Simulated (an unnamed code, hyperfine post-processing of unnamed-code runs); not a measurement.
# NaNiO2: working out a paramagnetic 23Na shift

A spin-polarised calculation (DFT, PBEsol+U, plane-wave PAW, default files (PAW set soft_2), collinear spin, scalar-relativistic; the unnamed code) with all Ni moments parallel (S = 0.5 each) puts a spin density ρ↑ − ρ↓ of 0.1225 e/Å³, counted along the moments, at one Na nucleus (12 Ni through links of 86 to 94° (8), 96° (4) and 164 to 170° (6)). Take g = 2, spin-only moments and Θ = 0 K (a pure Curie law); γ/2π of 23Na is 11.2688 MHz/T.

**Task.** Find the contact field, the hyperfine constant and the contact shift at 320 K and 360 K, supposing that the crystal is a paramagnet with these local moments at both.

1. A spin density ρ_s carries a moment density μB ρ_s, and the contact field is B_c = (2μ₀/3) μB ρ_s. For 1 e/Å³ that is 7.769 T, so B_c = 0.9517 T.

2. With H = A S·I summed over the ions, A = γB_c/(2πS) = 11.2688 × 0.9517 / 0.5 = 21.4 MHz.

3. In a field B0 the paramagnet reaches only a fraction of saturation, M/M_sat = g μB (S + 1) B0 / [3 k_B (T − Θ)]. At 320 K this is 2.0991e-03 per tesla, or 0.493 % at 2.35 T.

4. The shift is that fraction of B_c over B0, so B0 drops out: δ = 0.9517 × 2.0991e-03 × 10⁶ = 2000 ppm at 320 K.

5. At 360 K it scales by (320 − Θ)/(360 − Θ) = 0.889, to 1780 ppm.

6. The sign says that the spin at the nucleus is parallel to the Ni moments, as where half-filled orbitals delocalise onto the site. Over this level and the 2 others of the session's ladder with the same moment and an open gap (any hybrids aside), the field runs from 0.855 to 0.964 T. Spin flips in this cell gave a rough Θ of 42 K, not relied on, which would scale the first shift by 1.15. The flip reverses only 4 of the 6 nearest couplings; if all are alike and farther ones are small, Θ would be near 64 K, and at 320 K every shift would be 1.25 times the value at Θ = 0. Orbital and pseudocontact parts are not included.

The run (unnamed code, SCF and fields at the nuclei, PBEsol+U, spin-polarised, NaNiO2, 8 atoms, k-mesh 4×7×4, cutoff 420 eV) took 18 s on 4 threads of Arm Neoverse N1, shared host.

[Hosts, paths, dates, database ids (printed as entryN), source tags and the programs' standing remarks are cut or masked in the printed files.]
